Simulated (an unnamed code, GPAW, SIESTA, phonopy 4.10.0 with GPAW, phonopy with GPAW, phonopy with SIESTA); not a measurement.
# Bismuth (R-3m): zone-centre modes from displaced atoms, part 2 of 2

Aim: the zone-centre modes of Bismuth (R-3m) from the forces on displaced atoms, in more than one program.

unnamed code; DFT PBE, scalar-relativistic, plane waves, PAW (first level; the others are named where they enter).

So far, highest optical zone-centre mode (no LO-TO term) (cm⁻¹): step 5 (linear response in the unnamed code) 101.

The database entry behind the starting cell lists a temperature near 78 K, so it need not match the best structure at ambient conditions.

## Step 6: Relaxing the cell, GPAW PBE

A level has its own equilibrium cell, which is sought here; levels that aren't relaxed below take the first one's cell. Plane waves don't move with the atoms and converge with the cutoff; the PAW setups add fixed atomic parts.

This step: DFT PBE, scalar-relativistic, plane waves, GPAW PAW setups (GPAW 26.7.0).

File relax.py:

```python
import os
import numpy as np
from ase.io import read, write
from gpaw import GPAW, PW, FermiDirac
from ase.constraints import FixSymmetry
from ase.optimize import BFGS
from ase.filters import FrechetCellFilter

def calculator(label):
    return GPAW(mode=PW(650), xc='PBE', kpts={'size': (12, 12, 12), 'gamma': True}, occupations=FermiDirac(0.1),
                convergence={'forces': 1e-4, 'density': 1e-7}, maxiter=200, txt=label + '.txt')

atoms = read('POSCAR')
atoms.set_constraint(FixSymmetry(atoms, symprec=1e-3))
atoms.calc = calculator('relax')
opt = BFGS(FrechetCellFilter(atoms), trajectory='relax.traj')
if not opt.run(fmax=0.002, steps=80):
    raise RuntimeError('relaxation not converged')
print('cell', atoms.cell.cellpar().round(4), 'volume per atom', round(atoms.get_volume() / len(atoms), 4))
```

File POSCAR:

```
Bi
 1.0000000000000000
     2.2912478336730042    1.3228525552356969    4.0562052033075409
    -2.2912478336730042    1.3228525552356969    4.0562052033075409
     0.0000000000000000   -2.6457051054180702    4.0562052049555843
 Bi 
   2
Direct
  0.2336315235349868  0.2336315235349869  0.2336315235349868
  0.7663684764650129  0.7663684764650132  0.7663684764650134
```

Started as:

```console
$ mpirun -n 4 gpaw python relax.py
```

The log of the run:

```text
[clock times left out]
Step          Energy          fmax
BFGS:    0       -9.367097        0.018592
BFGS:    1       -9.367104        0.014759
BFGS:    2       -9.367109        0.005220
BFGS:    3       -9.367109        0.004849
BFGS:    4       -9.367110        0.000657
cell [ 4.8406  4.8406  4.8406 56.4519 56.4519 56.4519] volume per atom 36.8113
cell [ 4.8406  4.8406  4.8406 56.4519 56.4519 56.4519] volume per atom 36.8113
cell [ 4.8406  4.8406  4.8406 56.4519 56.4519 56.4519] volume per atom 36.8113
cell [ 4.8406  4.8406  4.8406 56.4519 56.4519 56.4519] volume per atom 36.8113
```

Little changed from the start: no atom moved by 0.005 Å and no cell edge by 0.1 %.

Worked out from the results:

```
volume per atom : 36.81 Å³
```

Its volume is 0.2 % below that of the first level. The cutoff is raised for this step, since the stress converges more slowly than the forces and a low one would shrink the cell.

## Step 7: Forces on displaced atoms, GPAW PBE (own cell)

At the zone centre all cells move alike, so single atoms of the unit cell are moved, by 0.02 Å along the few directions that symmetry leaves unlike.

File forces.py:

```python
import os
import numpy as np
from ase.io import read, write
from gpaw import GPAW, PW, FermiDirac
from glob import glob
from ase.parallel import parprint, world

def calculator(label):
    return GPAW(mode=PW(500), xc='PBE', kpts={'size': (12, 12, 12), 'gamma': True}, occupations=FermiDirac(0.1),
                convergence={'forces': 1e-4, 'density': 1e-7}, maxiter=200, txt=label + '.txt')

forces = []
for name in sorted(glob('POSCAR-*')):
    atoms = read(name, format='vasp')
    atoms.calc = calculator(name.replace('POSCAR', 'disp'))
    forces.append(atoms.get_forces())
    parprint(name, 'energy', round(atoms.get_potential_energy(), 6), 'eV  largest force', round(float(abs(forces[-1]).max()), 5), 'eV/A', flush=True)
if world.rank == 0:
    np.save('forces.npy', np.array(forces))
```

File POSCAR:

```
Bi
 1.0000000000000000
     2.2893596161670895    1.3217623906659266    4.0550164999999998
    -2.2893596161670886    1.3217623906659277    4.0550164999999989
     0.0000000000000000   -2.6435247813318545    4.0550164999999989
 Bi 
   2
Direct
  0.2336878000000001  0.2336878000000000  0.2336878000000000
  0.7663121999999998  0.7663121999999998  0.7663122000000000
```

File displace.py:

```python
import phonopy
from phonopy.interface.calculator import read_crystal_structure, write_supercells_with_displacements

cell, info = read_crystal_structure('POSCAR', interface_mode='vasp')
ph = phonopy.Phonopy(cell, supercell_matrix=[1, 1, 1], primitive_matrix='P')
ph.generate_displacements(distance=0.02)
write_supercells_with_displacements('vasp', ph.supercell, ph.supercells_with_displacements)
ph.save('phonopy_disp.yaml')
print(len(ph.supercells_with_displacements), 'displaced supercells of', len(ph.supercell), 'atoms')
```

Started as:

```console
$ python displace.py
$ mpirun -n 4 gpaw python forces.py
```

The log of the run:

```text
POSCAR-001 energy -9.356682 eV  largest force 0.06265 eV/A
POSCAR-002 energy -9.356942 eV  largest force 0.06889 eV/A
```

Worked out from the results:

| Item | Value |
| --- | --- |
| net force left over, by displaced cell | 0, 0 eV/Å |

The largest force components lie between 0.063 and 0.069 eV/Å.

## Step 8: From forces to phonons, GPAW PBE (own cell)

Forces over shifts give the constants, symmetry fills in the rest, and the drift of the forces is removed so that the acoustic modes vanish at Γ.

File phonons.py:

```python
import numpy as np
import phonopy

ph = phonopy.load('phonopy_disp.yaml', produce_fc=False, is_nac=False)
f = np.load('forces.npy')
ph.forces = f - f.mean(axis=1, keepdims=True)
ph.produce_force_constants()
ph.symmetrize_force_constants()
ph.run_qpoints([[0, 0, 0]])
print('THz', np.round(ph.qpoints.frequencies[0], 3))
ph.set_irreps([0, 0, 0], degeneracy_tolerance=0.05)
ph.show_irreps()
```

Started as:

```console
$ python phonons.py
```

The log of the run:

```text
THz [-0.    -0.     0.     2.235  2.235  3.03 ]

-------------------------------
  Irreducible representations
-------------------------------
q-point: [0. 0. 0.]
Point group: -3m
Point group at q-point: -3m

Original rotation matrices:

     1         2         3         4         5         6
 --------  --------  --------  --------  --------  --------
  1  0  0  -1  0  0   0  0  1   0  0 -1   0  1  0   0 -1  0
  0  1  0   0 -1  0   1  0  0  -1  0  0   0  0  1   0  0 -1
  0  0  1   0  0 -1   0  1  0   0 -1  0   1  0  0  -1  0  0

     7         8         9        10        11        12
 --------  --------  --------  --------  --------  --------
  0  0 -1   0  0  1   0 -1  0   0  1  0  -1  0  0   1  0  0
  0 -1  0   0  1  0  -1  0  0   1  0  0   0  0 -1   0  0  1
 -1  0  0   1  0  0   0  0 -1   0  0  1   0 -1  0   0  1  0

Transformation matrix:

 0.667 -0.333 -0.333
 0.333  0.333 -0.667
 0.333  0.333  0.333

Rotation matrices after transformation matrix:

     E         i        C3        S6        C3        S6
 --------  --------  --------  --------  --------  --------
  1  0  0  -1  0  0   0 -1  0   0  1  0  -1  1  0   1 -1  0
  0  1  0   0 -1  0   1 -1  0  -1  1  0  -1  0  0   1  0  0
  0  0  1   0  0 -1   0  0  1   0  0 -1   0  0  1   0  0 -1

    C2'       sgd       C2'       sgd       C2'       sgd
 --------  --------  --------  --------  --------  --------
  0  1  0   0 -1  0   1 -1  0  -1  1  0  -1  0  0   1  0  0
  1  0  0  -1  0  0   0 -1  0   0  1  0  -1  1  0   1 -1  0
  0  0 -1   0  0  1   0  0 -1   0  0  1   0  0 -1   0  0  1

Character table:

  1 (  -0.000): Not found. Try adjusting tolerance value in IRREPS.
    ( 3,   0.0) ( 3, 180.0) ( 0,   0.0) ( 0,   0.0) ( 0,   0.0) ( 0,   0.0)
    ( 1, 180.0) ( 1,   0.0) ( 1, 180.0) ( 1,   0.0) ( 1, 180.0) ( 1,   0.0)

  4 (   2.235): Eg
    ( 2,   0.0) ( 2,   0.0) ( 1, 180.0) ( 1, 180.0) ( 1, 180.0) ( 1, 180.0)
    ( 0,   0.0) ( 0,   0.0) ( 0,   0.0) ( 0,   0.0) ( 0,   0.0) ( 0,   0.0)

  6 (   3.030): A1g
    ( 1,   0.0) ( 1,   0.0) ( 1,   0.0) ( 1,   0.0) ( 1,   0.0) ( 1,   0.0)
    ( 1,   0.0) ( 1,   0.0) ( 1,   0.0) ( 1,   0.0) ( 1,   0.0) ( 1,   0.0)
```

Worked out from the results:

* highest optical zone-centre mode (no LO-TO term): 101.1 cm⁻¹
* lowest optical zone-centre mode: 74.56 cm⁻¹

No LO-TO term; unit eigenvectors of the mass-weighted matrix. Modes at Γ:

| mode | frequency (cm⁻¹) |
| --- | --- |
| 1 | 0.0 |
| 2 | 0.0 |
| 3 | 0.0 |
| 4 | 74.6 |
| 5 | 74.6 |
| 6 | 101.1 |

The highest optical mode goes from 100.9 cm⁻¹ in the first level to 101.1 cm⁻¹, in a cell 0.2 % smaller.

## Step 9: Side by side: unnamed-code PBE and GPAW PBE 500 (own cell)

Modes are matched by rank at each shared wavevector, so modes of unlike symmetry can be paired where their order differs.

Numbers from this step:

```
root-mean-square difference : 0.13 cm⁻¹
largest difference          : 0.22 cm⁻¹
```

Mode numbers are those of the first run; the acoustic modes at Γ are left out. Frequencies side by side, by row:

| q (reciprocal lattice) | mode | unnamed-code PBE (cm⁻¹) | GPAW PBE 500 (own cell) (cm⁻¹) |
| --- | --- | --- | --- |
| 0 0 0 | 4 | 74.57 | 74.56 |
| 0 0 0 | 5 | 74.57 | 74.56 |
| 0 0 0 | 6 | 100.9 | 101.1 |

The largest difference on the solved modes is 0.22 cm⁻¹, 0.22 % of the first level's highest frequency.

## Step 10: Relaxing the atoms, GPAW PBE szp(dzp)

The cell is kept, and the atoms are brought to rest at this level, so that the force constants belong to its own geometry. Atomic orbitals (szp(dzp)) on a grid make a smaller and less complete basis than plane waves.

This step: DFT PBE, scalar-relativistic, numerical atomic orbitals (szp(dzp)), GPAW PAW setups (GPAW 26.7.0).

File relax.py:

```python
import os
import numpy as np
from ase.io import read, write
from gpaw import GPAW, FermiDirac
from ase.constraints import FixSymmetry
from ase.optimize import BFGS

def calculator(label):
    return GPAW(mode='lcao', basis='szp(dzp)', h=0.14, xc='PBE', kpts={'size': (12, 12, 12), 'gamma': True},
                occupations=FermiDirac(0.1), convergence={'density': 1e-7}, maxiter=200, txt=label + '.txt')

atoms = read('POSCAR')
atoms.set_constraint(FixSymmetry(atoms, symprec=1e-3))
atoms.calc = calculator('relax')
opt = BFGS(atoms, trajectory='relax.traj')
if not opt.run(fmax=0.002, steps=80):
    raise RuntimeError('relaxation not converged')
print('cell', atoms.cell.cellpar().round(4), 'volume per atom', round(atoms.get_volume() / len(atoms), 4))
```

File POSCAR:

```
Bi
 1.0000000000000000
     2.2912478336730042    1.3228525552356969    4.0562052033075409
    -2.2912478336730042    1.3228525552356969    4.0562052033075409
     0.0000000000000000   -2.6457051054180702    4.0562052049555843
 Bi 
   2
Direct
  0.2336315235349868  0.2336315235349869  0.2336315235349868
  0.7663684764650129  0.7663684764650132  0.7663684764650134
```

Started as:

```console
$ mpirun -n 4 gpaw python relax.py
```

The log of the run:

```text
[clock times left out]
Step          Energy          fmax
BFGS:    0       -6.810267        0.139487
BFGS:    1       -6.810785        0.120556
BFGS:    2       -6.812366        0.005310
BFGS:    3       -6.812370        0.000168
cell [ 4.8428  4.8428  4.8428 56.4748 56.4748 56.4748] volume per atom 36.8829
cell [ 4.8428  4.8428  4.8428 56.4748 56.4748 56.4748] volume per atom 36.8829
cell [ 4.8428  4.8428  4.8428 56.4748 56.4748 56.4748] volume per atom 36.8829
cell [ 4.8428  4.8428  4.8428 56.4748 56.4748 56.4748] volume per atom 36.8829
```

Relaxation path:

| step | energy less that of the first step (eV) | largest force (eV/Å) |
| --- | --- | --- |
| 1 | 0.0000 | 0.1395 |
| 2 | -0.0005 | 0.1206 |
| 3 | -0.0021 | 0.0053 |
| 4 | -0.0021 | 0.0002 |

The atoms that moved most (Å):

| atom | dx | dy | dz | length |
| --- | --- | --- | --- | --- |
| Bi1 | 0.000 | 0.000 | 0.015 | 0.015 |
| Bi2 | 0.000 | 0.000 | -0.015 | 0.015 |

The relaxed structure:

```
Bi
1.0
     2.29125    1.32285    4.05621
    -2.29125    1.32285    4.05621
     0.00000   -2.64571    4.05621
Bi
2
Direct
  0.23489 0.23489 0.23489
  0.76511 0.76511 0.76511
```

Worked out from the results:

```yaml
volume_per_atom: 36.88 Å³
```

The free energy falls by 1.1 meV an atom, and the optimiser's largest gradient ends at 1.7e-4 eV/Å.

## Step 11: Forces on displaced atoms, GPAW PBE szp(dzp)

forces.py: that of step 7 with these lines changed.

```diff
@@ -3,3 +3,3 @@
 from ase.io import read, write
-from gpaw import GPAW, PW, FermiDirac
+from gpaw import GPAW, FermiDirac
 from glob import glob
@@ -8,4 +8,4 @@
 def calculator(label):
-    return GPAW(mode=PW(500), xc='PBE', kpts={'size': (12, 12, 12), 'gamma': True}, occupations=FermiDirac(0.1),
-                convergence={'forces': 1e-4, 'density': 1e-7}, maxiter=200, txt=label + '.txt')
+    return GPAW(mode='lcao', basis='szp(dzp)', h=0.14, xc='PBE', kpts={'size': (12, 12, 12), 'gamma': True},
+                occupations=FermiDirac(0.1), convergence={'density': 1e-7}, maxiter=200, txt=label + '.txt')
```

File POSCAR:

```
Bi
 1.0000000000000000
     2.2912478281947810    1.3228525670550693    4.0562051945644901
    -2.2912478281947819    1.3228525670550695    4.0562051945644901
     0.0000000000000000   -2.6457050841101388    4.0562052108710187
 Bi 
   2
Direct
  0.2348862000000000  0.2348862000000000  0.2348862000000000
  0.7651138000000000  0.7651138000000000  0.7651138000000000
```

displace.py is that of step 7.

Started as:

```console
$ python displace.py
$ mpirun -n 4 gpaw python forces.py
```

The log of the run:

```text
POSCAR-001 energy -6.806479 eV  largest force 0.07043 eV/A
POSCAR-002 energy -6.806833 eV  largest force 0.07615 eV/A
```

Worked out from the results:

| Quantity | Value |
| --- | --- |
| net force left over, by displaced cell | 0.00111, 4.00e-4 eV/Å |

The largest force components lie between 0.070 and 0.076 eV/Å.

## Step 12: From forces to phonons, GPAW PBE szp(dzp)

phonons.py is that of step 8.

Started as:

```console
$ python phonons.py
```

The log of the run:

```text
THz [-0.    -0.     0.     2.395  2.395  3.196]

-------------------------------
  Irreducible representations
-------------------------------
q-point: [0. 0. 0.]
Point group: -3m
Point group at q-point: -3m

Original rotation matrices:

     1         2         3         4         5         6
 --------  --------  --------  --------  --------  --------
  1  0  0  -1  0  0   0  0  1   0  0 -1   0  1  0   0 -1  0
  0  1  0   0 -1  0   1  0  0  -1  0  0   0  0  1   0  0 -1
  0  0  1   0  0 -1   0  1  0   0 -1  0   1  0  0  -1  0  0

     7         8         9        10        11        12
 --------  --------  --------  --------  --------  --------
  0  0 -1   0  0  1   0 -1  0   0  1  0  -1  0  0   1  0  0
  0 -1  0   0  1  0  -1  0  0   1  0  0   0  0 -1   0  0  1
 -1  0  0   1  0  0   0  0 -1   0  0  1   0 -1  0   0  1  0

Transformation matrix:

 0.667 -0.333 -0.333
 0.333  0.333 -0.667
 0.333  0.333  0.333

Rotation matrices after transformation matrix:

     E         i        C3        S6        C3        S6
 --------  --------  --------  --------  --------  --------
  1  0  0  -1  0  0   0 -1  0   0  1  0  -1  1  0   1 -1  0
  0  1  0   0 -1  0   1 -1  0  -1  1  0  -1  0  0   1  0  0
  0  0  1   0  0 -1   0  0  1   0  0 -1   0  0  1   0  0 -1

    C2'       sgd       C2'       sgd       C2'       sgd
 --------  --------  --------  --------  --------  --------
  0  1  0   0 -1  0   1 -1  0  -1  1  0  -1  0  0   1  0  0
  1  0  0  -1  0  0   0 -1  0   0  1  0  -1  1  0   1 -1  0
  0  0 -1   0  0  1   0  0 -1   0  0  1   0  0 -1   0  0  1

Character table:

  1 (  -0.000): Not found. Try adjusting tolerance value in IRREPS.
    ( 3,   0.0) ( 3, 180.0) ( 0,   0.0) ( 0,   0.0) ( 0,   0.0) ( 0,   0.0)
    ( 1, 180.0) ( 1,   0.0) ( 1, 180.0) ( 1,   0.0) ( 1, 180.0) ( 1,   0.0)

  4 (   2.395): Eg
    ( 2,   0.0) ( 2,   0.0) ( 1, 180.0) ( 1, 180.0) ( 1, 180.0) ( 1, 180.0)
    ( 0,   0.0) ( 0,   0.0) ( 0,   0.0) ( 0,   0.0) ( 0,   0.0) ( 0,   0.0)

  6 (   3.196): A1g
    ( 1,   0.0) ( 1,   0.0) ( 1,   0.0) ( 1,   0.0) ( 1,   0.0) ( 1,   0.0)
    ( 1,   0.0) ( 1,   0.0) ( 1,   0.0) ( 1,   0.0) ( 1,   0.0) ( 1,   0.0)
```

Numbers from this step:

| Quantity | Value |
| --- | --- |
| highest optical zone-centre mode (no LO-TO term) | 106.6 cm⁻¹ |
| lowest optical zone-centre mode | 79.9 cm⁻¹ |

No LO-TO term; unit eigenvectors of the mass-weighted matrix. Modes at Γ:

| mode | frequency (cm⁻¹) |
| --- | --- |
| 1 | 0.0 |
| 2 | 0.0 |
| 3 | 0.0 |
| 4 | 79.9 |
| 5 | 79.9 |
| 6 | 106.6 |

The highest optical mode goes from 101 cm⁻¹ in the first level to 107 cm⁻¹ in the same cell.

## Step 13: The two compared: unnamed-code PBE and GPAW PBE szp(dzp)

Modes are paired by rank here, not by symmetry.

Numbers from this step:

```
root-mean-square difference : 5.47 cm⁻¹
largest difference          : 5.73 cm⁻¹
```

Mode numbers are those of the first run; the acoustic modes at Γ are left out. Frequencies side by side, by row:

| q (reciprocal lattice) | mode | unnamed-code PBE (cm⁻¹) | GPAW PBE szp(dzp) (cm⁻¹) |
| --- | --- | --- | --- |
| 0 0 0 | 4 | 74.57 | 79.9 |
| 0 0 0 | 5 | 74.57 | 79.9 |
| 0 0 0 | 6 | 100.9 | 106.6 |

The largest difference on the solved modes is 5.7 cm⁻¹, 5.7 % of the first level's highest frequency, between 101 and 107 cm⁻¹ as paired by rank.

## Step 14: All levels side by side

Results are set side by side.

Optical modes at the zone centre, no LO-TO term. Levels:

| level | volume (Å³/atom) | highest (cm⁻¹) | median (cm⁻¹) | lowest optical (cm⁻¹) | imaginary modes | CPU time (s) |
| --- | --- | --- | --- | --- | --- | --- |
| unnamed-code PBE | 36.88 | 100.9 | 74.6 | 74.6 | 0 | 247.8 |
| GPAW PBE 500 (own cell) | 36.81 | 101.1 | 74.6 | 74.6 | 0 | – |
| GPAW PBE szp(dzp) | 36.88 | 106.6 | 79.9 | 79.9 | 0 | – |

The highest mode spans 100.9 to 106.6 cm⁻¹ over the rows.

## Step 15: What came out

| Item | Value |
| --- | --- |
| space group after relaxation | R-3m |
| volume per atom | 36.9 Å³ |
| highest and lowest optical mode, unnamed-code PBE | 101 and 75 cm⁻¹ |
| highest and lowest optical mode, GPAW PBE 500 (own cell) | 101 and 75 cm⁻¹ |
| highest and lowest optical mode, GPAW PBE szp(dzp) | 107 and 80 cm⁻¹ |
| highest optical zone-centre mode (no LO-TO term) (first level) | 100.9 cm⁻¹ |

**Reading.** With unnamed-code PBE the optical modes of Bismuth at the zone centre run from 75 to 101 cm⁻¹, so it is stable at Γ. In the first level's cell, GPAW PBE szp(dzp) misses unnamed-code PBE by 5.4 % of its highest frequency (root mean square). Each in its own relaxed cell, GPAW PBE 500 misses unnamed-code PBE by 0.13 % of its highest frequency (root mean square). GPAW PBE 500 (own cell) and GPAW PBE szp(dzp) stand 5.4 % apart by the same measure. Where modes are paired by rank, a crossing of modes can hide larger changes than these shares show. Run on this crystal but set aside and not shown: SIESTA PBE DZP (a faulty published potential; it missed the first level by 0.75 % in the root mean square). No row of the table has an imaginary mode at the zone centre; other wavevectors were not solved. Left out of this account: PBE with numerical atomic orbitals (DZP), PseudoDojo NC converted to PSML, since a potential file or the pair correction is known to be faulty here. What is said of the levels holds for those shown. These are harmonic frequencies at zero temperature: anharmonic shifts and linewidths and thermal expansion are left out. Spin-orbit coupling is left out, which can matter for the heavy elements here. In a metal the frequencies hang on the k mesh and the smearing, most of all near Kohn anomalies. The electrons are smeared by 0.1 eV in the forces, which acts like an electron temperature; in a metal or semimetal, modes can move by several per cent with it and with the k mesh.

Calculation against experiment:

| quantity | measured | PBE |
| --- | --- | --- |
| Raman mode, Eg (cm⁻¹) | 69 | 75 (+8.1 %) |
| Raman mode, A1g (cm⁻¹) | 94.5 | 101 (+6.8 %) |

Measured values from pmc:9323643 (2022).

Verdict: The Raman mode is off by +8.1 %: a clear miss. The Raman mode is off by +6.8 %: fair agreement. The grades are ours: good and fair within 3 and 7 % for the Raman mode. For Raman mode the calculation has a static lattice, without zero-point motion or thermal expansion.

[Host names and launcher messages were left out of these logs when they were recorded.]

[Logs are printed without paths, hosts, clocks, repeated set-up lines and the standing remarks that a program may print on its own settings, such as how far it seeks lower states.]

[Hosts, paths, dates, database ids (printed as entryN), source tags and the programs' standing remarks are cut or masked in the printed files.]
